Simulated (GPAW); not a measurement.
**Angle-resolved view of the (001) face of hcp Mg (6-atom slab)**

Aim: the bands that angle-resolved photoemission would see on the (001) face of hcp Mg (6-atom slab), and the vacuum level.

What experiments report for this system:
- Work function, clean Mg(0001) work function: 3.84 eV (clean Mg surface, quoted literature value; literature value quoted for comparison; surface orientation of the measured sample not stated explicitly). Quoted in “O adsorption and incipient oxidation of the Mg(0001) surface”, 2003, arxiv:cond-mat/0307038.
- Relaxation, expansion of first interlayer distance relative to bulk spacing: 1.7 % (clean Mg(0001), quoted literature value; literature value quoted for comparison; temperature not stated). Quoted in “O adsorption and incipient oxidation of the Mg(0001) surface”, 2003, arxiv:cond-mat/0307038.

Program: GPAW 26.7.0. Level of theory: DFT, PBEsol, PAW datasets of GPAW, plane waves, scalar-relativistic. Results are calculated unless marked as measured.

The cell holds 6 atoms: 6 Mg. Its edges and angles: a = 3.209 Å, b = 3.209 Å, c = 29.026 Å, α = 90.0°, β = 90.0°, γ = 120.0°. It derives from Mg. How the cell was made: stoichiometric; both faces alike. Regions: L1, 1 atom (1 Mg); L2, 1 atom (1 Mg); L3, 1 atom (1 Mg); rest, 3 atoms (3 Mg). Vacuum lies along c.

As a file:

```cif
data_structure
_symmetry_space_group_name_H-M 'P 1'
_symmetry_Int_Tables_number 1
_cell_length_a 3.2093
_cell_length_b 3.2093
_cell_length_c 29.0257
_cell_angle_alpha 90.000
_cell_angle_beta 90.000
_cell_angle_gamma 120.000
_cell_volume 258.90
loop_
_atom_site_label
_atom_site_type_symbol
_atom_site_fract_x
_atom_site_fract_y
_atom_site_fract_z
_atom_site_occupancy
Mg1 Mg 0.33334 0.66666 0.72240 1
Mg2 Mg 0.66666 0.33334 0.63287 1
Mg3 Mg 0.33333 0.66667 0.54488 1
Mg4 Mg 0.66667 0.33333 0.45512 1
Mg5 Mg 0.33334 0.66666 0.36713 1
Mg6 Mg 0.66666 0.33334 0.27760 1
```

- work function: 3.77 eV

In words: The Fermi level of the (001) face of hcp Mg (6-atom slab) lies 3.77 eV below the vacuum. No level with weight over 0.3 between −3.0 and 2.3 eV at the labelled points has over 36 % of its weight in the top region and under 6 % in the middle, the test used here for a surface state; levels near these limits can still be surface states of a thicker slab. Against experiment, the work function is 3.77 eV here and 3.84 eV measured (quoted in “O adsorption and incipient oxidation of the Mg(0001) surface”, 2003, arxiv:cond-mat/0307038), 0.07 eV lower in the calculation. Small or evenly spaced maxima in the DOS and spectra can be ripples of the k-mesh or the slab's few quantum-well levels. The slab's own atoms span 12.9 Å, so bulk bands appear as a few quantum-well levels, and states of the two faces can mix.

What was the input of the first run?

A: The input that was run:

run.py

```python
import json
import numpy as np
from ase import Atoms
from ase.parallel import paropen
from gpaw import GPAW, PW, FermiDirac, Mixer, MixerDif, setup_paths

setup_paths.insert(0, '.')
atoms = Atoms(['Mg', 'Mg', 'Mg', 'Mg', 'Mg', 'Mg'],
              cell=[[3.2093, 0.0, 0.0], [-1.60465, 2.779335, 0.0], [0.0, 0.0, 29.02575]],
              scaled_positions=[[0.333335, 0.666665, 0.722397], [0.666665, 0.333335, 0.632874], [0.333333, 0.666667, 0.544877], [0.666667, 0.333333, 0.455123], [0.333335, 0.666665, 0.367126], [0.666665, 0.333335, 0.277603]],
              pbc=(True, True, True))
params = dict(mode=PW(420),
              xc='PBEsol',
              kpts={'size': (12, 12, 1), 'gamma': True},
              occupations=FermiDirac(0.05),
              nbands=-9,
              maxiter=200,
              txt='gs.txt',
              mixer=Mixer(0.05, 8, 80))
atoms.calc = calc = GPAW(**params)
atoms.get_potential_energy()
ef = calc.get_fermi_level()
nk, ns = len(calc.get_ibz_k_points()), calc.get_number_of_spins()
out = dict(free=atoms.get_potential_energy(force_consistent=True), ef=ef, nel=calc.get_number_of_electrons(), cell=atoms.cell[:], frac=atoms.get_scaled_positions(wrap=False),
           eig=[[calc.get_eigenvalues(k, s) for k in range(nk)] for s in range(ns)], forces=atoms.get_forces(apply_constraint=False))
out['v'] = calc.get_electrostatic_potential().mean(axis=(0, 1))
out['site_potential'] = calc.get_atomic_electrostatic_potentials()
dos = calc.dos(shift_fermi_level=False)
e = ef + np.arange(-30, 12, 0.05)
out['e'], out['dos'] = e - ef, dos.raw_dos(e, width=0.15)
kpts = [[0.333333, 0.333333, 0.0], [0.316667, 0.316667, 0.0], [0.3, 0.3, 0.0], [0.283333, 0.283333, 0.0], ..., [0.35, 0.3, 0.0]]  # list cut here
bands = calc.fixed_density(kpts=kpts, symmetry='off', txt='bands.txt', convergence={'bands': -2})
out['band_e'] = [[bands.get_eigenvalues(k, s) for k in range(len(kpts))] for s in range(ns)]
bands.write('bands.gpw', mode='all')
with paropen('out.json', 'w') as f:
    json.dump(out, f, default=lambda a: a.tolist())
```

Launch:

```sh
$ gpaw-setup -f PBEsol Mg > setup.log
$ OMP_NUM_THREADS=1 mpirun -n 4 gpaw python run.py > run.log
```

Measured cost: 2.8 min on 4 MPI ranks of Arm Neoverse V1, shared host (GPAW, SCF and bands, PBEsol, Mg, 6 atoms, k-mesh 12×12×1, cutoff 420 eV).

[Logs are printed without paths, hosts, clocks, repeated set-up lines and the standing remarks that a program may print on its own settings, such as how far it seeks lower states.]

[Hosts, paths, dates, database ids (printed as entryN), source tags and the programs' standing remarks are cut or masked in the printed files.]

[Maps of the electrostatic potential energy from the unnamed code leave out the sawtooth potential of an applied field or a dipole correction, so their vacuum need not be flat; work functions include it.]
